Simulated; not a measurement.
## Br_P (0) in a 54-atom cell of BP (F-43m)

One charge state (0) of a substitutional impurity in BP (F-43m), run in a cell of 54 host atoms with 1 P taken out and 1 Br put in.

Main program and level: unnamed code; plane-wave PAW DFT, r2SCAN; relaxation and single points of a defect supercell.

## 1. The starting structure

The cell holds 54 atoms: 27 B, 26 P and 1 Br. Cell: a = 9.623 Å, b = 9.623 Å, c = 9.623 Å, α = 60.0°, β = 60.0°, γ = 60.0°. It derives from BP (space group F-43m). Nearest the centre at fractional (0.250, 0.583, 0.583): Br10 at 0.00 Å, B35 at 1.96 Å, B29 at 1.96 Å, B17 at 1.96 Å, B33 at 1.96 Å, P28 at 3.21 Å, P14 at 3.21 Å, P6 at 3.21 Å.

Known beforehand: the electronic dielectric constant, 9.31, and the static one, 9.42, computed on the host (DFPT, PBEsol, on the r2SCAN cell), and a cell off the functional's own equilibrium shifts the ionic part.

The cell's shortest repeat is 9.6 Å.

The total moment is held at 2 μB.

## 2. Geometry, r2SCAN

Random displacements of about 0.05 Å break the site symmetry at the start, so that the relaxation can reach a distorted minimum if there is one. Forces are taken on a 2×2×2 shifted mesh. The moment is locked at 2 μB to get this spin state; other moments, where tried, are runs of their own.

q0_M2.relax/input.yaml

```yaml
crystal:
  lattice:
    - [0.0, 6.80455623, 6.80455623]
    - [6.80455623, 0.0, 6.80455623]
    - [6.80455623, 6.80455623, 0.0]
  atoms:
    - { symbol: B, position: [0.0, 0.0, 0.0] }
    - { symbol: P, position: [0.25, 0.25, 0.25] }
    - { symbol: B, position: [0.0, 0.0, 0.33333333] }
    - { symbol: P, position: [0.25, 0.25, 0.58333333] }
    - { symbol: B, position: [0.0, 0.0, 0.66666667] }
    - { symbol: P, position: [0.25, 0.25, 0.91666667] }
    - { symbol: B, position: [0.0, 0.33333333, 0.0] }
    - { symbol: P, position: [0.25, 0.58333333, 0.25] }
    - { symbol: B, position: [0.0, 0.33333333, 0.33333333] }
    - { symbol: Br, position: [0.25, 0.58333333, 0.58333333] }
    - { symbol: B, position: [0.0, 0.33333333, 0.66666667] }
    - { symbol: P, position: [0.25, 0.58333333, 0.91666667] }
    - { symbol: B, position: [0.0, 0.66666667, 0.0] }
    - { symbol: P, position: [0.25, 0.91666667, 0.25] }
    - { symbol: B, position: [0.0, 0.66666667, 0.33333333] }
    - { symbol: P, position: [0.25, 0.91666667, 0.58333333] }
    - { symbol: B, position: [0.0, 0.66666667, 0.66666667] }
    - { symbol: P, position: [0.25, 0.91666667, 0.91666667] }
    - { symbol: B, position: [0.33333333, 0.0, 0.0] }
    - { symbol: P, position: [0.58333333, 0.25, 0.25] }
    - { symbol: B, position: [0.33333333, 0.0, 0.33333333] }
    - { symbol: P, position: [0.58333333, 0.25, 0.58333333] }
    - { symbol: B, position: [0.33333333, 0.0, 0.66666667] }
    - { symbol: P, position: [0.58333333, 0.25, 0.91666667] }
    - { symbol: B, position: [0.33333333, 0.33333333, 0.0] }
    - { symbol: P, position: [0.58333333, 0.58333333, 0.25] }
    - { symbol: B, position: [0.33333333, 0.33333333, 0.33333333] }
    - { symbol: P, position: [0.58333333, 0.58333333, 0.58333333] }
    - { symbol: B, position: [0.33333333, 0.33333333, 0.66666667] }
    - { symbol: P, position: [0.58333333, 0.58333333, 0.91666667] }
    - { symbol: B, position: [0.33333333, 0.66666667, 0.0] }
    - { symbol: P, position: [0.58333333, 0.91666667, 0.25] }
    - { symbol: B, position: [0.33333333, 0.66666667, 0.33333333] }
    - { symbol: P, position: [0.58333333, 0.91666667, 0.58333333] }
    - { symbol: B, position: [0.33333333, 0.66666667, 0.66666667] }
    - { symbol: P, position: [0.58333333, 0.91666667, 0.91666667] }
    - { symbol: B, position: [0.66666667, 0.0, 0.0] }
    - { symbol: P, position: [0.91666667, 0.25, 0.25] }
    - { symbol: B, position: [0.66666667, 0.0, 0.33333333] }
    - { symbol: P, position: [0.91666667, 0.25, 0.58333333] }
    - { symbol: B, position: [0.66666667, 0.0, 0.66666667] }
    - { symbol: P, position: [0.91666667, 0.25, 0.91666667] }
    - { symbol: B, position: [0.66666667, 0.33333333, 0.0] }
    - { symbol: P, position: [0.91666667, 0.58333333, 0.25] }
    - { symbol: B, position: [0.66666667, 0.33333333, 0.33333333] }
    - { symbol: P, position: [0.91666667, 0.58333333, 0.58333333] }
    - { symbol: B, position: [0.66666667, 0.33333333, 0.66666667] }
    - { symbol: P, position: [0.91666667, 0.58333333, 0.91666667] }
    - { symbol: B, position: [0.66666667, 0.66666667, 0.0] }
    - { symbol: P, position: [0.91666667, 0.91666667, 0.25] }
    - { symbol: B, position: [0.66666667, 0.66666667, 0.33333333] }
    - { symbol: P, position: [0.91666667, 0.91666667, 0.58333333] }
    - { symbol: B, position: [0.66666667, 0.66666667, 0.66666667] }
    - { symbol: P, position: [0.91666667, 0.91666667, 0.91666667] }
  host:
    repeats: [3, 3, 3]
    atoms:
      - { symbol: B, position: [0.0, 0.0, 0.0] }
      - { symbol: P, position: [0.75, 0.75, 0.75] }
basis:
  ecutwfc: 500
  xc_grid: 2
hamiltonian:
  xc: r2scan
  pseudopotentials: { kind: paw, paw: { folder: soft_1 } }
kpoints:
  mp_grid: { grid: [2, 2, 2], shift: [0.5, 0.5, 0.5] }
magnetization:
  spin_polarized: true
  initial_magnetization: 2
  spin_locking: { lock_magnetization: hard }
scf:
  occupations: { method: fixed }
  max_iter: 100
output:
  forces: true
  charged_corrections:
    epsilon: 9.31
    static_epsilon: 9.42
    defect_position: [0.25, 0.583333, 0.583333]
relax:
  f_tol: 0.02
  max_steps: 80
  random_displacement: { amplitude: 0.05, seed: 2653 }
checkpoint:
  write: "../q0_M2.relax.run"
  compress: false
  write_wavefunctions: true
  write_every: 100000
```

Command:

```sh
dft run input.yaml --threads 4 --pin off --max-ram 7536MiB --backend cpu --events-out ev --progress --plain --runs-dir out
```

Numbers of over 12 decimals in the logs are rounded to 6 here.

Output:

```text
[... repeated set-up lines and file paths are left out, and long positions are rounded to six places ...]
Warning: This run holds its total moment fixed (magnetization.spin_locking.lock_magnetization: hard) and mixes its density by anderson or broyden (scf.mixing.algorithm, typed or taken by auto). [...]
Engine: dft, aarch64-unknown-linux-gnu
Pseudopotentials: kind: paw
Pseudopotential: B, paw, valence charge 3, recommended cutoff 500 eV (meta_gga), soft_1/B.paw
Pseudopotential: P, paw, valence charge 5, recommended cutoff 500 eV (meta_gga), soft_1/P.paw
Pseudopotential: Br, paw, valence charge 7, recommended cutoff 500 eV (meta_gga), soft_1/Br.paw
Functional definition: r2SCAN
  parameter k0 = 0.174
  parameter k1 = 0.065
  parameter a1 = 4.9479
  exchange = r2scan_x(k0 = k0, k1 = k1, a1 = a1)
  correlation = r2scan_c
Crystal: 54 atoms, lattice volume = 630.129 Å³
Basis set: ecut = 500 eV, 16049 PW (Γ), exchange–correlation on 144×144×144 points (8 copies of the dense FFT grid, shifted against one another)
Bands: 164, of which v1, the nominal top of the filled ones, is band 109 counted from 1 (108 counted from 0)
Symmetry: 1 space group operations
k-points: 4 of 8 (time reversal used)
Non-local potential: B, projectors of the file, l = 0: 2, l = 1: 2, l = 2: 1
Non-local potential: P, projectors of the file, l = 0: 2, l = 1: 2, l = 2: 1
Non-local potential: Br, projectors of the file, l = 0: 2, l = 1: 2, l = 2: 2
PAW form: soft (Blöchl's): semilocal exchange-correlation on the pseudo side does not see the compensation charge
PAW frozen core: B, regenerated for the run's functional (the file was generated under x = pbe(κ = 0.804, μ = 0.219515), c = pbe(β = 0.066725))
PAW frozen core: P, regenerated for the run's functional (the file was generated under x = pbe(κ = 0.804, μ = 0.219515), c = pbe(β = 0.066725))
PAW frozen core: Br, regenerated for the run's functional (the file was generated under x = pbe(κ = 0.804, μ = 0.219515), c = pbe(β = 0.066725))
PAW one-centre angular grid: B, 302 points (default); XC on 223 of its mesh's 2233 points in the sphere
PAW one-centre angular grid: P, 302 points (default); XC on 160 Gauss nodes
PAW one-centre angular grid: Br, 302 points (default); XC on 160 Gauss nodes
Initial density: superposition of atomic densities (chi_scale 0.1, normalization cell, long waves kept (reshape's long-wave potential 0.28 eV rms))
Starting moments: Σ|m| = 2 μB on 54 of 54 sites
Initial wavefunctions: pseudopotential atomic-orbital guess
Functional: x = r2scan, c = r2scan; τ floored in thin density (d = 2e-4 eV/Å³)
SCF iter   1: F=—  HF=-26792.544087 eV  |F-HF|=—  |Δ(HF+E_count)|=         —  Δρ=4.49e-2 (↑4.41e-2 ↓4.49e-2)  dr2=7.88e1  dr2_τ=1.48e0  dr2_m=4.53e-3  M=2.000 μB ∫|m|=2.000 μB  β_m=1.20  ethr=3.10e-3  ⟨swp⟩=5.8  Hψ=4668  notcnv=0  defer=406
preconditioner: auto → Resta (q_TF=auto, 2.286 Å⁻¹)  ε∞=4.5  [insulator: Δε(μ)=0.038 eV  Ē_g=11.689 eV  n_scr=136 (ndim 8)  ℏωp=21.8 eV  f_vac=0.000  ε∞_Penn≈4.5]
spin=Collinear: Resta preconditioning applied to the charge; magnetization (m = ρ↑ − ρ↓) channel mixes plain (no charge-response kernel on spin).
SCF iter   2: F=—  HF=-26781.154402 eV  |F-HF|=—  |Δ(HF+E_count)|=    1.14e1  Δρ=3.04e-2 (↑3.01e-2 ↓3.04e-2)  dr2=3.15e1  dr2_τ=5.28e-2  dr2_m=6.24e-3  M=2.000 μB ∫|m|=2.004 μB  β_m=1.20  ethr=3.10e-3  ⟨swp⟩=3.4  Hψ=2349  notcnv=0  defer=407  κ⁻¹=1.0e0(r=1)
SCF iter   3: F=—  HF=-26775.489538 eV  |F-HF|=—  |Δ(HF+E_count)|=    5.66e0  Δρ=1.16e-2 (↑1.16e-2 ↓1.15e-2)  dr2=3.20e0  dr2_τ=1.58e-2  dr2_m=6.63e-3  M=2.000 μB ∫|m|=2.052 μB  β_m=1.20  ethr=3.10e-3  ⟨swp⟩=4.9  Hψ=2748  notcnv=0  defer=417  κ⁻¹=4.0e-2(r=2)
SCF iter   4: F=—  HF=-26775.328571 eV  |F-HF|=—  |Δ(HF+E_count)|=   1.61e-1  Δρ=6.58e-3 (↑6.58e-3 ↓6.57e-3)  dr2=1.22e0  dr2_τ=4.92e-3  dr2_m=4.61e-4  M=2.000 μB ∫|m|=2.055 μB  β_m=1.20  ethr=1.47e-3  ⟨swp⟩=2.9  Hψ=1803  notcnv=0  defer=423  κ⁻¹=7.5e-3(r=3)
SCF iter   5: F=—  HF=-26775.268147 eV  |F-HF|=—  |Δ(HF+E_count)|=   6.04e-2  Δρ=1.79e-3 (↑1.79e-3 ↓1.53e-3)  dr2=1.54e-1  dr2_τ=1.11e-3  dr2_m=3.68e-3  M=2.000 μB ∫|m|=2.065 μB  β_m=1.20  ethr=5.60e-4  ⟨swp⟩=4.0  Hψ=1919  notcnv=0  defer=423  κ⁻¹=4.1e-4(r=4)
SCF iter   6: F=—  HF=-26775.262813 eV  |F-HF|=—  |Δ(HF+E_count)|=   5.33e-3  Δρ=1.13e-3 (↑1.13e-3 ↓1.09e-3)  dr2=3.07e-2  dr2_τ=1.71e-4  dr2_m=1.18e-4  M=2.000 μB ∫|m|=2.057 μB  β_m=1.20  ethr=7.05e-5  ⟨swp⟩=4.0  Hψ=2077  notcnv=0  defer=424  κ⁻¹=3.2e-4(r=5)
SCF iter   7: F=—  HF=-26775.266271 eV  |F-HF|=—  |Δ(HF+E_count)|=   3.46e-3  Δρ=4.30e-4 (↑4.26e-4 ↓4.30e-4)  dr2=2.30e-3  dr2_τ=6.73e-5  dr2_m=1.29e-4  M=2.000 μB ∫|m|=2.048 μB  β_m=1.20  ethr=1.41e-5  ⟨swp⟩=3.5  Hψ=1840  notcnv=0  defer=424  κ⁻¹=5.7e-5(r=6)
SCF iter   8: F=—  HF=-26775.267601 eV  |F-HF|=—  |Δ(HF+E_count)|=   1.33e-3  Δρ=2.73e-4 (↑2.73e-4 ↓2.61e-4)  dr2=8.62e-4  dr2_τ=2.40e-5  dr2_m=1.41e-5  M=2.000 μB ∫|m|=2.050 μB  β_m=1.20  ethr=1.05e-6  ⟨swp⟩=2.2  Hψ=2157  notcnv=0  defer=424  κ⁻¹=8.0e-6(r=7)
SCF iter   9: F=—  HF=-26775.268092 eV  |F-HF|=—  |Δ(HF+E_count)|=   4.91e-4  Δρ=1.19e-4 (↑1.11e-4 ↓1.19e-4)  dr2=1.82e-4  dr2_τ=3.45e-6  dr2_m=2.63e-6  M=2.000 μB ∫|m|=2.052 μB  β_m=1.20  ethr=3.95e-7  ⟨swp⟩=2.5  Hψ=1865  notcnv=0  defer=424  κ⁻¹=2.2e-6(r=8)
SCF iter  10: F=—  HF=-26775.268210 eV  |F-HF|=—  |Δ(HF+E_count)|=   1.18e-4  Δρ=2.24e-5 (↑2.24e-5 ↓2.19e-5)  dr2=6.57e-6  dr2_τ=1.94e-7  dr2_m=9.73e-7  M=2.000 μB ∫|m|=2.052 μB  β_m=1.20  ethr=8.35e-8  ⟨swp⟩=2.5  Hψ=1810  notcnv=0  defer=424  κ⁻¹=6.6e-7(r=8)
SCF iter  11: F=—  HF=-26775.268216 eV  |F-HF|=—  |Δ(HF+E_count)|=   5.07e-6  Δρ=1.13e-5 (↑1.13e-5 ↓1.01e-5)  dr2=2.73e-6  dr2_τ=7.44e-8  dr2_m=7.21e-8  M=2.000 μB ∫|m|=2.051 μB  β_m=1.20  ethr=3.01e-9  ⟨swp⟩=4.9  Hψ=3857  notcnv=0  κ⁻¹=8.3e-7(r=8)
SCF iter  12: F=-26775.268214 eV  HF=-26775.268215 eV  |F-HF|=4.55e-7  |Δ(HF+E_count)|=   7.60e-7  Δρ=4.74e-6 (↑4.64e-6 ↓4.74e-6)  dr2=4.50e-7  dr2_τ=2.12e-8  dr2_m=1.68e-8  M=2.000 μB ∫|m|=2.051 μB  ethr=1.25e-9  ⟨swp⟩=3.9  Hψ=3099  notcnv=0
SCF 1 converged in 12 iterations: F = -26775.268214 eV  dr2 = 4.50e-7
  greatest PAW one-centre occupation: 0.949 electrons in one spin orbital (limit 2), on the Br atom at site 9 (counted from 0), in its partial waves of l = 0
relax step   1: F+E_penalty+E_count = -26775.26821433 eV  Δ(F+E_penalty+E_count) = +0.000e0 eV  max|allowed force component| = 3.113e0 eV/Å  Δτ_max = 0.0000 Å  (12 SCF iters, dr2 threshold 1.00e-5 eV, accepted)
[... the SCF cycles and remarks between the steps are left out from here to the last step ...]
[...]
SCF iter   1: F=—  HF=-26778.253887 eV  |F-HF|=—  |Δ(HF+E_count)|=         —  Δρ=1.32e-4 (↑1.32e-4 ↓1.32e-4)  dr2=4.88e-4  dr2_τ=7.51e-5  dr2_m=2.68e-5  M=2.000 μB ∫|m|=2.119 μB  β_m=1.20  ethr=2.51e-6  ⟨swp⟩=5.0  Hψ=2622  notcnv=0  defer=423
SCF iter   2: F=—  HF=-26778.254053 eV  |F-HF|=—  |Δ(HF+E_count)|=   1.66e-4  Δρ=8.35e-5 (↑8.35e-5 ↓7.73e-5)  dr2=2.25e-4  dr2_τ=3.35e-7  dr2_m=7.33e-7  M=2.000 μB ∫|m|=2.119 μB  β_m=1.20  ethr=2.24e-7  ⟨swp⟩=2.1  Hψ=2255  notcnv=0  defer=423  κ⁻¹=1.0e0(r=1)
SCF iter   3: F=—  HF=-26778.254010 eV  |F-HF|=—  |Δ(HF+E_count)|=   4.27e-5  Δρ=4.34e-5 (↑4.02e-5 ↓4.34e-5)  dr2=4.78e-5  dr2_τ=1.11e-7  dr2_m=4.28e-7  M=2.000 μB ∫|m|=2.119 μB  β_m=1.20  ethr=1.03e-7  ⟨swp⟩=2.0  Hψ=1478  notcnv=0  defer=416  κ⁻¹=2.1e-1(r=2)
SCF iter   4: F=—  HF=-26778.253792 eV  |F-HF|=—  |Δ(HF+E_count)|=   2.19e-4  Δρ=1.61e-5 (↑1.57e-5 ↓1.61e-5)  dr2=5.89e-6  dr2_τ=2.97e-8  dr2_m=1.07e-7  M=2.000 μB ∫|m|=2.119 μB  β_m=1.20  ethr=2.19e-8  ⟨swp⟩=2.5  Hψ=1715  notcnv=0  defer=410  κ⁻¹=1.3e-2(r=3)
SCF iter   5: F=—  HF=-26778.253792 eV  |F-HF|=—  |Δ(HF+E_count)|=   1.13e-7  Δρ=8.34e-6 (↑7.72e-6 ↓8.34e-6)  dr2=1.16e-6  dr2_τ=6.53e-9  dr2_m=2.74e-8  M=2.000 μB ∫|m|=2.119 μB  β_m=1.20  ethr=2.70e-9  ⟨swp⟩=2.5  Hψ=1811  notcnv=0  defer=410  κ⁻¹=4.3e-3(r=4)
SCF iter   6: F=—  HF=-26778.253792 eV  |F-HF|=—  |Δ(HF+E_count)|=   3.46e-7  Δρ=4.03e-6 (↑3.41e-6 ↓4.03e-6)  dr2=2.33e-7  dr2_τ=1.32e-9  dr2_m=1.13e-8  M=2.000 μB ∫|m|=2.119 μB  β_m=1.20  ethr=5.32e-10  ⟨swp⟩=2.5  Hψ=1798  notcnv=0  defer=410  κ⁻¹=6.8e-4(r=5)
SCF iter   7: F=—  HF=-26778.253792 eV  |F-HF|=—  |Δ(HF+E_count)|=   1.32e-7  Δρ=2.05e-6 (↑2.05e-6 ↓1.89e-6)  dr2=7.81e-8  dr2_τ=3.16e-10  dr2_m=6.65e-10  M=2.000 μB ∫|m|=2.119 μB  β_m=1.20  ethr=4.59e-11  ⟨swp⟩=4.9  Hψ=3873  notcnv=0  κ⁻¹=1.1e-4(r=6)
SCF iter   8: F=—  HF=-26778.253792 eV  |F-HF|=—  |Δ(HF+E_count)|=   3.10e-8  Δρ=7.30e-7 (↑7.30e-7 ↓5.72e-7)  dr2=7.42e-9  dr2_τ=1.02e-10  dr2_m=5.58e-10  M=2.000 μB ∫|m|=2.119 μB  β_m=1.20  ethr=3.58e-11  ⟨swp⟩=4.0  Hψ=3228  notcnv=0  κ⁻¹=2.2e-5(r=7)
SCF iter   9: F=-26778.253792 eV  HF=-26778.253792 eV  |F-HF|=2.73e-10  |Δ(HF+E_count)|=   5.32e-9  Δρ=3.58e-7 (↑3.58e-7 ↓3.31e-7)  dr2=2.79e-9  dr2_τ=1.67e-11  dr2_m=3.21e-11  M=2.000 μB ∫|m|=2.119 μB  ethr=3.40e-12  ⟨swp⟩=3.5  Hψ=2738  notcnv=0
SCF 8 converged in 9 iterations: F = -26778.253792 eV  dr2 = 2.79e-9
relax step   8: F+E_penalty+E_count = -26778.25379227 eV  Δ(F+E_penalty+E_count) = -2.134e-4 eV  max|allowed force component| = 5.193e-3 eV/Å  Δτ_max = 0.0074 Å  (9 SCF iters, accepted)
NSCF: frozen V_eff on 4 k-points
the band table was solved once a step of the walk had ended and its energy, with any forces and stress, was formed, with the checks that follow a solve (8026 applications of the Hamiltonian). They found nothing against the state; [...]
iter 1 solved again at ethr=1.28e-12 eV; its pass at ethr=3.10e-3 eV (dr2=2.79e-9 eV) is discarded
SCF iter   1: F=—  HF=-26778.253792 eV  |F-HF|=—  |Δ(HF+E_count)|=         —  Δρ=3.58e-7 (↑3.58e-7 ↓3.31e-7)  dr2=2.79e-9  dr2_τ=1.67e-11  dr2_m=3.23e-11  M=2.000 μB ∫|m|=2.119 μB  β_m=1.20  ethr=1.28e-12  ⟨swp⟩=2.5  Hψ=4528  notcnv=0
SCF iter   2: F=-26778.253792 eV  HF=-26778.253792 eV  |F-HF|=2.91e-10  |Δ(HF+E_count)|=  3.82e-10  Δρ=2.59e-7 (↑2.59e-7 ↓2.53e-7)  dr2=1.53e-9  dr2_τ=7.99e-12  dr2_m=1.72e-12  M=2.000 μB ∫|m|=2.119 μB  ethr=1.28e-12  ⟨swp⟩=2.0  Hψ=2116  notcnv=0
SCF 9 converged in 2 iterations: F = -26778.253792 eV  dr2 = 1.53e-9
NSCF: frozen V_eff on 4 k-points
the band table was solved once a step of the walk had ended and its energy, with any forces and stress, was formed, with the checks that follow a solve (4886 applications of the Hamiltonian). They found nothing against the state; [...]
SCF converged after 2 iterations
Stability not checked: this state was not tested for a lower state beside it, because the mixer in use, unlike msr1, does not test its closes by its own steps (another_mixer; see scf.mixing.algorithm and scf.lower_state_search)
Magnetization: 2.0000 μB (110.0000 up, 108.0000 down)
Absolute magnetization: 2.1244 μB (∫|ρ↑−ρ↓|, with the PAW one-centre terms)
Spin contamination: 0.0107 ħ² per cell (⟨S²⟩ above its minimum at these occupations)
Per-site moments (μB) at R_I (Å): [(0.00390216, 0.808747), (0.00221381, 0.810232), (0.00964759, 0.809488), [... 51 left out ...]
Free energy (F): -26778.253792 eV
Harris-Foulkes:  -26778.253792 eV  (|F-HF|=2.91e-10)
Internal energy: -26778.253792 eV  (E = F + TS)
E sigma→0 (E₀):  -26778.253792 eV
Fermi energy:    10.625044 (↑ 10.719760, ↓ 8.974200) eV
--- Per-component energies (eV) ---
  E_band       = 520.545829
  E_kinetic    = 3332.450253
  E_local      = -1710.511711  (includes V_loc(G=0)·N_el)
  E_nonlocal   = 1073.749020
  E_hartree    = 481.819659
  E_xc         = -2859.331969
  E_vxc        = -3001.277255  (∫ρ·V_xc dr)
  E_paw        = -19203.355472  (= ΣΔE_a)
  E_vpaw       = -273.855055  (= ΣTr[D̂ρ^β])
  E_aug_tail   = 0.000007  (compensation charges beyond the density's cutoff)
  E_vtau       = 136.351196  (kinetic-family band-sum trace: ∫τ·v_τ [+ j·A + Jᵃ·Aᵃ] dr)
  E_ewald      = -7890.055546
  E_core_change = -3.018032  (= ΣΔE_core)
  E_smearing   = -0.000000  (= −TS)
  E_closure    = 0.000000  (closes the sum)
  Σ components = -26778.253792   (vs F -26778.253792, Δ=0.00e0)
--- Forces (eV/Å), atoms counted from 1 ---
  atom   1  B     -0.00127202    -0.00039316    -0.00023564
  atom   2  P      0.00080683     0.00167818     0.00152775
  [... 5 atoms left out ...]
  atom   8  P      0.00031707     0.00034359    -0.00120035
  [... 1 atom left out ...]
  atom  10  Br     0.00287442     0.00283337     0.00029438
  [... 3 atoms left out ...]
  atom  14  P     -0.00094958    -0.00002466    -0.00047603
  [... 1 atom left out ...]
  atom  16  P     -0.00009000     0.00379641    -0.00295350
  atom  17  B      0.00100480    -0.00186971    -0.00103303
  [... 4 atoms left out ...]
  atom  22  P      0.00161869     0.00045328    -0.00077366
  [... 3 atoms left out ...]
  atom  26  P     -0.00004989    -0.00096426    -0.00049352
  [... 2 atoms left out ...]
  atom  29  B     -0.00158814     0.00099708    -0.00068282
  [... 3 atoms left out ...]
  atom  33  B      0.00039451     0.00035986     0.00316841
  [... 1 atom left out ...]
  atom  35  B     -0.00262829    -0.00245145     0.00375889
  [... 19 atoms left out ...]
  max |Σ_I F_I| component: 2.02e-3 eV/Å
--- Band table (eV; the first three rows and the last of 8) ---
  k-point 0 ↑: bands = ["-9.4323", "-6.7338", "-5.7982", "-5.2637", [... 156 left out ...] "15.8248", "15.8249", "16.6458", "16.6459"]
  k-point 1 ↑: bands = ["-9.4287", "-6.4727", "-6.1108", "-5.7781", [... 156 left out ...] "15.6751", "15.7748", "15.8714", "15.9171"]
  [... further k-points left out ...]
--- Relaxed structure (8 steps of the walk, 8 accepted, 0 SCFs on fresh bases) ---
  F+E_penalty+E_count = -26778.25379227 eV   max|allowed force component| = 5.193e-3 eV/Å
  atoms:
    - { symbol: B, position: [-0.000428, -0.000348, 0.000394] }
    - { symbol: P, position: [0.249845, 0.249489, 0.250232] }
    [... 5 atoms left out ...]
    - { symbol: P, position: [0.249656, 0.582817, 0.246851] }
    [... 1 atom left out ...]
    - { symbol: Br, position: [0.242018, 0.575175, 0.575854] }
    [... 3 atoms left out ...]
    - { symbol: P, position: [0.249301, 0.919107, 0.248481] }
    [... 1 atom left out ...]
    - { symbol: P, position: [0.250130, 0.917774, 0.584006] }
    - { symbol: B, position: [-0.030979, 0.676297, 0.677046] }
    [... 4 atoms left out ...]
    - { symbol: P, position: [0.585942, 0.247753, 0.583186] }
    [... 3 atoms left out ...]
    - { symbol: P, position: [0.585947, 0.582461, 0.248481] }
    [... 2 atoms left out ...]
    - { symbol: B, position: [0.343139, 0.302171, 0.677049] }
    [... 3 atoms left out ...]
    - { symbol: B, position: [0.343143, 0.676303, 0.302886] }
    [... 1 atom left out ...]
    - { symbol: B, position: [0.348567, 0.681728, 0.682517] }
    [... 19 atoms left out ...]
```

Wall time 9.1 min (4 threads of Arm Neoverse V1, shared host); peak memory 3.6 GiB.

The steps of the relaxation:

| step | energy less that of the first step (eV) | largest force component (eV/Å) |
| --- | --- | --- |
| 1 | 0.0000 | 3.1135 |
| 2 | -2.0955 | 1.4851 |
| 3 | -2.9298 | 0.3914 |
| 4 | -2.9517 | 0.3506 |
| 5 | -2.9800 | 0.1190 |
| 6 | -2.9840 | 0.0840 |
| 7 | -2.9854 | 0.0281 |
| 8 | -2.9856 | 0.0052 |

The atoms that moved most (Å, from the sites as typed, ahead of the random displacement, the mean shift of all atoms taken out):

| atom | dx | dy | dz | length |
| --- | --- | --- | --- | --- |
| B35 | 0.212 | 0.212 | 0.212 | 0.367 |
| B33 | -0.140 | -0.140 | 0.138 | 0.241 |
| B29 | -0.139 | 0.138 | -0.140 | 0.241 |
| B17 | 0.138 | -0.139 | -0.139 | 0.241 |
| Br10 | -0.104 | -0.104 | -0.104 | 0.181 |
| P8 | -0.023 | -0.023 | 0.000 | 0.033 |
| P4 | -0.023 | 0.000 | -0.023 | 0.032 |
| P46 | 0.000 | -0.023 | -0.023 | 0.032 |

The largest force component ends at 0.0052 eV/Å, within the tolerance of 0.02 eV/Å. The energy fell by 2.99 eV, counted from the randomly displaced start.

Neighbours of Br10 at the end:

| atom | distance (Å) |
| --- | --- |
| B33 | 2.151 |
| B17 | 2.152 |
| B29 | 2.152 |
| B35 | 2.512 |
| P8 | 3.094 |
| P4 | 3.094 |
| P46 | 3.094 |
| P26 | 3.235 |
| P14 | 3.235 |
| P22 | 3.236 |
| P52 | 3.236 |
| P6 | 3.236 |
| P48 | 3.236 |

[end of part 1 of 2]

[Logs are printed without paths, hosts, clocks, repeated set-up lines and the standing remarks that a program may print on its own settings, such as how far it seeks lower states.]

[Hosts, paths, dates, database ids (printed as entryN), source tags and the programs' standing remarks are cut or masked in the printed files.]

[A defect's name tells the site on which it was built; relaxed atoms can leave that site.]

[For some hosts the program warned that the k-mesh of the response run may be too coarse for force constants and the static dielectric constant; such warnings are not shown here.]
